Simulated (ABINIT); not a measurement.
# Li2O (Fm-3m): a self-consistent loop beyond G0W0, cycle by cycle, part 3 of 3

How far does self-consistency move the gap of Li2O (Fm-3m)?

ABINIT 10.8.3; LDA and many-body steps on it, plane waves. Known limits of the many-body steps: not at the basis limit; coarse k mesh.

So far. Step 10 (evGW, cycle 1): Against G0W0 in ABINIT (4×4×4 mesh, 35 bands, screening to 130.6 eV, Godby-Needs plasmon pole), the gap moves by +1.127 eV. Step 13 (evGW, cycle 2): Against the cycle before, the gap moves by +0.122 eV.

## 15. Screening, 4×4×4 mesh, 35 bands, screening to 130.6 eV

This step: RPA screening on LDA from quasiparticle energies, plane waves, norm-conserving pseudopotentials.

The input, run.abi:

```
acell 3*1.0 Angstrom
rprim 
  -0.000000000000 2.305000000000 2.305000000000
  2.305000000000 0.000000000000 2.305000000000
  2.305000000000 2.305000000000 -0.000000000000
ntypat 2
znucl 3 8
natom 3
typat 1 1 2
xred 
  0.250000000000 0.250000000000 0.250000000000
  0.750000000000 0.750000000000 0.750000000000
  0.000000000000 0.000000000000 0.000000000000
pp_dirpath "pseudos"
pseudos "Li.upf, O.upf"
ecut 36
ngkpt 4 4 4
nshiftk 1
shiftk 0 0 0
kptopt 1
chksymbreak 0
istwfk *1
occopt 1
irdwfk 1
optdriver 3
nband 35
ecuteps 4.8
inclvkb 2
awtr 1
symchi 1
irdqps 1
gwcalctyp 10
nqptdm 7
qptdm 
  0.2500000000 0.0000000000 0.0000000000
  0.5000000000 0.0000000000 0.0000000000
  0.2500000000 0.2500000000 0.0000000000
  0.5000000000 0.2500000000 0.0000000000
  -0.2500000000 0.2500000000 0.0000000000
  0.5000000000 0.5000000000 0.0000000000
  -0.2500000000 0.5000000000 0.2500000000
indata_prefix "in"
outdata_prefix "out"
tmpdata_prefix "tmp"
```

The input, mrgscr.stdin:

```
2
merged
q0_SCR
out_SCR
1
```

Run with:

```
> OMP_NUM_THREADS=1 mpirun -n 4 abinit run.abi > log; mrgscr < mrgscr.stdin
```

Numbers of over 12 decimals in the logs are rounded to 6 here.

What it wrote:

```text
.Version 10.8.3 of ABINIT. v10.8.2 released Aug 2026.

 Symmetries : space group Fm -3 m (#225); Bravais cF (face-center cubic)
[... echo of the input left out ...]
== DATASET  1 ==================================================================
-   mpi_nproc: 4, omp_nthreads: 1 (-1 if OMP is not activated)

--- !DatasetInfo
iteration_state: {dtset: 1, }
dimensions: {natom: 3, nkpt: 8, mband: 35, nsppol: 1, nspinor: 1, nspden: 1, mpw: 1724, }
cutoff_energies: {ecut:  36.0, pawecutdg:  -1.0, }
[...]
q-point number  1        q = ( 0.250000, 0.000000, 0.000000) [r.l.u.]
--------------------------------------------------------------------------------
[... chi0 elements left out ...]
  Average fulfillment of the sum rule on Im[epsilon] for q-point    2 :     80.52  [%]

--------------------------------------------------------------------------------
  q-point number  2        q = ( 0.500000, 0.000000, 0.000000) [r.l.u.]
--------------------------------------------------------------------------------
[... chi0 elements left out ...]
  Average fulfillment of the sum rule on Im[epsilon] for q-point    3 :     70.59  [%]

 [... 5 further q-points ...]
```

Elapsed: 3.7 s, on 4 MPI ranks of Arm Neoverse V1, shared host; peak memory 0.36 GiB; 15 s of CPU time.

This step gave:

- plasma frequency: 25.99 eV
- plane waves in the screening matrix: 65

This screening reads the quasiparticle levels of the cycle before.

## 16. evGW, cycle 3

This step: evGW on LDA, plane waves, norm-conserving pseudopotentials.

Changes to run.abi since step 15:

```diff
@@ -24,12 +24,10 @@
 irdwfk 1
-optdriver 3
+optdriver 4
 nband 35
-ecuteps 4.8
-inclvkb 2
-awtr 1
-symchi 1
-irdqps 1
 gwcalctyp 10
-nqptdm 7
-qptdm 
+ecutsigx 36
+symsigma 1
+nkptgw 8
+kptgw 
+  0.0000000000 0.0000000000 0.0000000000
   0.2500000000 0.0000000000 0.0000000000
@@ -41,2 +39,15 @@
   -0.2500000000 0.5000000000 0.2500000000
+bdgw 
+  1 10
+  1 10
+  1 10
+  1 10
+  1 10
+  1 10
+  1 10
+  1 10
+ecuteps 4.8
+irdscr 1
+ppmodel 1
+irdqps 1
 indata_prefix "in"
```

Run with:

```
> OMP_NUM_THREADS=1 mpirun -n 4 abinit run.abi > log
```

What it wrote:

```text
.Version 10.8.3 of ABINIT. v10.8.2 released Aug 2026.

 Symmetries : space group Fm -3 m (#225); Bravais cF (face-center cubic)
[... echo of the input left out ...]
== DATASET  1 ==================================================================
-   mpi_nproc: 4, omp_nthreads: 1 (-1 if OMP is not activated)

--- !DatasetInfo
iteration_state: {dtset: 1, }
dimensions: {natom: 3, nkpt: 8, mband: 35, nsppol: 1, nspinor: 1, nspden: 1, mpw: 1724, }
cutoff_energies: {ecut:  36.0, pawecutdg:  -1.0, }
[...]
.  kptgw no:  3; Maximum DeltaE = (   0.083  -0.095) for band index:  3
[...]
.  kptgw no:  7; Maximum DeltaE = (  -0.231  -0.034) for band index:  3
.  kptgw no:  8; Maximum DeltaE = (  -0.013  -0.049) for band index:  3

== END DATASET(S) ==============================================================
================================================================================

 -outvars: echo values of variables after computation  --------
           etotal      0.0000000000E+00
            nband          35
             nkpt           8
          spgroup         225
 [... the other variables as echoed above ...]

 Calculation completed.
```

It took 9.3 s on 4 MPI ranks; peak memory 0.62 GiB; 37 s of CPU time.

Numbers from this step:

| Quantity | Value |
| --- | --- |
| quasiparticle gap on the mesh | 8.529 eV |
| gap of the density functional on the mesh | 4.840 eV |
| k of the valence top | 0, 0, 0 |
| k of the conduction bottom | 0.5, 0.5, 0 |
| least direct quasiparticle gap on the computed points | 8.992 eV |

Against the cycle before, the gap moves by +0.017 eV.

## 17. Screening, 4×4×4 mesh, 35 bands, screening to 130.6 eV

This step: RPA screening on LDA, plane waves, norm-conserving pseudopotentials.

The input, run.abi:

```
acell 3*1.0 Angstrom
rprim 
  -0.000000000000 2.305000000000 2.305000000000
  2.305000000000 0.000000000000 2.305000000000
  2.305000000000 2.305000000000 -0.000000000000
ntypat 2
znucl 3 8
natom 3
typat 1 1 2
xred 
  0.250000000000 0.250000000000 0.250000000000
  0.750000000000 0.750000000000 0.750000000000
  0.000000000000 0.000000000000 0.000000000000
pp_dirpath "pseudos"
pseudos "Li.upf, O.upf"
ecut 36
ngkpt 4 4 4
nshiftk 1
shiftk 0 0 0
kptopt 1
chksymbreak 0
istwfk *1
occopt 1
irdwfk 1
optdriver 3
nband 35
ecuteps 4.8
inclvkb 2
awtr 1
symchi 1
gwcalctyp 10
mbpt_sciss 4.093 eV
nqptdm 1
qptdm 
  0 0 0
indata_prefix "in"
outdata_prefix "out"
tmpdata_prefix "tmp"
```

What it wrote:

```text
.Version 10.8.3 of ABINIT. v10.8.2 released Aug 2026.

 Symmetries : space group Fm -3 m (#225); Bravais cF (face-center cubic)
[... echo of the input left out ...]
== DATASET  1 ==================================================================
-   mpi_nproc: 4, omp_nthreads: 1 (-1 if OMP is not activated)

--- !DatasetInfo
iteration_state: {dtset: 1, }
dimensions: {natom: 3, nkpt: 8, mband: 35, nsppol: 1, nspinor: 1, nspden: 1, mpw: 1724, }
cutoff_energies: {ecut:  36.0, pawecutdg:  -1.0, }
[...]
[... chi0 elements left out ...]
 For q-point:  0.000010 0.000020 0.000030
  dielectric constant =   2.3261
  dielectric constant without local fields =   2.4726

  Average fulfillment of the sum rule on Im[epsilon] for q-point    1 :     54.46  [%]
[... wings left out ...]
== END DATASET(S) ==============================================================
================================================================================

 -outvars: echo values of variables after computation  --------
           etotal      0.0000000000E+00
            nband          35
             nkpt           8
          spgroup         225
 [... the other variables as echoed above ...]

 Calculation completed.
```

Run time: 2.1 s. Hardware: 4 MPI ranks; peak memory 0.1 GiB; 8.2 s of CPU time.

Numbers from this step:

```
ε∞ with local fields, on this mesh, along the program's q direction : 2.326
the same without local fields                                       : 2.473
plasma frequency                                                    : 25.99 eV
plane waves in the screening matrix                                 : 65
```

This screening uses the functional's bands under a rigid shift, the mean opening of the cycle before.

## 18. Screening, 4×4×4 mesh, 35 bands, screening to 130.6 eV

This step: RPA screening on LDA from quasiparticle energies, plane waves, norm-conserving pseudopotentials.

Changes to run.abi since step 17:

```diff
@@ -30,7 +30,13 @@
 symchi 1
+irdqps 1
 gwcalctyp 10
-mbpt_sciss 4.093 eV
-nqptdm 1
+nqptdm 7
 qptdm 
-  0 0 0
+  0.2500000000 0.0000000000 0.0000000000
+  0.5000000000 0.0000000000 0.0000000000
+  0.2500000000 0.2500000000 0.0000000000
+  0.5000000000 0.2500000000 0.0000000000
+  -0.2500000000 0.2500000000 0.0000000000
+  0.5000000000 0.5000000000 0.0000000000
+  -0.2500000000 0.5000000000 0.2500000000
 indata_prefix "in"
```

mrgscr.stdin is that of step 15.

Run with:

```
> OMP_NUM_THREADS=1 mpirun -n 4 abinit run.abi > log; mrgscr < mrgscr.stdin
```

What it wrote:

```text
.Version 10.8.3 of ABINIT. v10.8.2 released Aug 2026.

 Symmetries : space group Fm -3 m (#225); Bravais cF (face-center cubic)
[... echo of the input left out ...]
== DATASET  1 ==================================================================
-   mpi_nproc: 4, omp_nthreads: 1 (-1 if OMP is not activated)

--- !DatasetInfo
iteration_state: {dtset: 1, }
dimensions: {natom: 3, nkpt: 8, mband: 35, nsppol: 1, nspinor: 1, nspden: 1, mpw: 1724, }
cutoff_energies: {ecut:  36.0, pawecutdg:  -1.0, }
[...]
q-point number  1        q = ( 0.250000, 0.000000, 0.000000) [r.l.u.]
--------------------------------------------------------------------------------
[... chi0 elements left out ...]
  Average fulfillment of the sum rule on Im[epsilon] for q-point    2 :     80.58  [%]

--------------------------------------------------------------------------------
  q-point number  2        q = ( 0.500000, 0.000000, 0.000000) [r.l.u.]
--------------------------------------------------------------------------------
[... chi0 elements left out ...]
  Average fulfillment of the sum rule on Im[epsilon] for q-point    3 :     70.63  [%]

 [... 5 further q-points ...]
```

It took 3.7 s on 4 MPI ranks; peak memory 0.36 GiB.

This step gave:

```
plasma frequency                    : 25.99 eV
plane waves in the screening matrix : 65
```

This screening reads the quasiparticle levels of the cycle before.

## 19. evGW, cycle 4

This step: evGW on LDA, plane waves, norm-conserving pseudopotentials.

Changes to run.abi since step 18:

```diff
@@ -24,12 +24,10 @@
 irdwfk 1
-optdriver 3
+optdriver 4
 nband 35
-ecuteps 4.8
-inclvkb 2
-awtr 1
-symchi 1
-irdqps 1
 gwcalctyp 10
-nqptdm 7
-qptdm 
+ecutsigx 36
+symsigma 1
+nkptgw 8
+kptgw 
+  0.0000000000 0.0000000000 0.0000000000
   0.2500000000 0.0000000000 0.0000000000
@@ -41,2 +39,15 @@
   -0.2500000000 0.5000000000 0.2500000000
+bdgw 
+  1 10
+  1 10
+  1 10
+  1 10
+  1 10
+  1 10
+  1 10
+  1 10
+ecuteps 4.8
+irdscr 1
+ppmodel 1
+irdqps 1
 indata_prefix "in"
```

Run with:

```
> OMP_NUM_THREADS=1 mpirun -n 4 abinit run.abi > log
```

What it wrote:

```text
.Version 10.8.3 of ABINIT. v10.8.2 released Aug 2026.

 Symmetries : space group Fm -3 m (#225); Bravais cF (face-center cubic)
[... echo of the input left out ...]
== DATASET  1 ==================================================================
-   mpi_nproc: 4, omp_nthreads: 1 (-1 if OMP is not activated)

--- !DatasetInfo
iteration_state: {dtset: 1, }
dimensions: {natom: 3, nkpt: 8, mband: 35, nsppol: 1, nspinor: 1, nspden: 1, mpw: 1724, }
cutoff_energies: {ecut:  36.0, pawecutdg:  -1.0, }
[...]
.  kptgw no:  3; Maximum DeltaE = (  -0.050  -0.069) for band index:  3
[...]
.  kptgw no:  7; Maximum DeltaE = (   0.104  -0.173) for band index:  3
.  kptgw no:  8; Maximum DeltaE = (  -0.015  -0.057) for band index:  3

== END DATASET(S) ==============================================================
================================================================================

 -outvars: echo values of variables after computation  --------
           etotal      0.0000000000E+00
            nband          35
             nkpt           8
          spgroup         225
 [... the other variables as echoed above ...]

 Calculation completed.
```

Wall time 9.3 s (4 MPI ranks); peak memory 0.62 GiB; 37 s of CPU time.

Numbers from this step:

| Property | Result |
| --- | --- |
| quasiparticle gap on the mesh | 8.531 eV |
| gap of the density functional on the mesh | 4.840 eV |
| k of the valence top | 0, 0, 0 |
| k of the conduction bottom | 0.5, 0.5, 0 |
| least direct quasiparticle gap on the computed points | 8.994 eV |

Against the cycle before, the gap moves by +0.002 eV.

## 20. Side by side

Times are wall times on 4 MPI ranks of Arm Neoverse V1, shared host, good to a factor of about two. A run's time includes the screening step that it read.

```csv
run,mesh,bands,screening cutoff (eV),DFT gap (eV),gap on the mesh (eV),direct (eV),ε∞ used,time
G0W0,4×4×4,35,130.6,4.840,7.263,7.702,2.83,6.5 s
"evGW0, cycle 1",4×4×4,35,130.6,4.840,7.769,8.223,2.83,13 s
"evGW0, cycle 2",4×4×4,35,130.6,4.840,7.684,8.134,2.83,13 s
"evGW0, cycle 3",4×4×4,35,130.6,4.840,7.675,8.127,2.83,13 s
"evGW, cycle 1",4×4×4,35,130.6,4.840,8.390,8.855,2.41,15 s
"evGW, cycle 2",4×4×4,35,130.6,4.840,8.512,8.974,2.34,15 s
"evGW, cycle 3",4×4×4,35,130.6,4.840,8.529,8.992,2.33,15 s
"evGW, cycle 4",4×4×4,35,130.6,4.840,8.531,8.994,2.33,15 s
```

## 21. Summary of results

* G0W0: 7.263 eV
* evGW0, cycle 1: 7.769 eV
* evGW0, cycle 2: 7.684 eV
* evGW0, cycle 3: 7.675 eV
* evGW, cycle 1: 8.390 eV
* evGW, cycle 2: 8.512 eV
* evGW, cycle 3: 8.529 eV
* evGW, cycle 4: 8.531 eV
* known limits: not at the basis limit; coarse k mesh

**Reading.** Only the bands that the input lists are updated; the others, empty or deep, keep the functional's energies or take a rigid shift. The evGW loop starts from the last levels of evGW0, so its cycles and time come on top of those. evGW0 ends at 7.67 eV, +0.41 eV from G0W0, after 3 cycles that took 28 s beside the first screening; the last moved the gap by 0.009 eV. evGW ends at 8.53 eV, +1.27 eV from G0W0, after 4 cycles that took 61 s beside the first screening; the last moved the gap by 0.002 eV. The first cycle of evGW0 takes the full correction, without the factor Z, so it overshoots the one-shot value. Bands and cutoff are finite, so the gap is not at the basis limit. The miss can reach some tenths of an eV and take either sign; the mesh is an error of its own. The 4×4×4 mesh is coarse for this cell, which bears on the long-range parts of exchange and screening. In the updated screening the q = 0 part is built from Kohn-Sham bands under a rigid shift, the other q from the quasiparticle levels.

[Paths, hosts, dates, memory and timing lines, banners, echoed tables and standing remarks are left out of the program output.]

[Logs are printed without paths, hosts, clocks, repeated set-up lines and the standing remarks that a program may print on its own settings, such as how far it seeks lower states.]

[Runs of the session that timed out or met a known fault of the program may be left out.]

[Hosts, paths, dates, database ids (printed as entryN), source tags and the programs' standing remarks are cut or masked in the printed files.]

[G0W0 gaps are taken among the corrected bands and points alone; a level outside them can change the order at an edge.]

[Where the unnamed code stands beside ABINIT at settings called matched, ABINIT's density can come from a denser mesh and the files from another edition; pairs whose starting gaps differed by over 0.03 eV were left out, so agreement reads better than it is.]
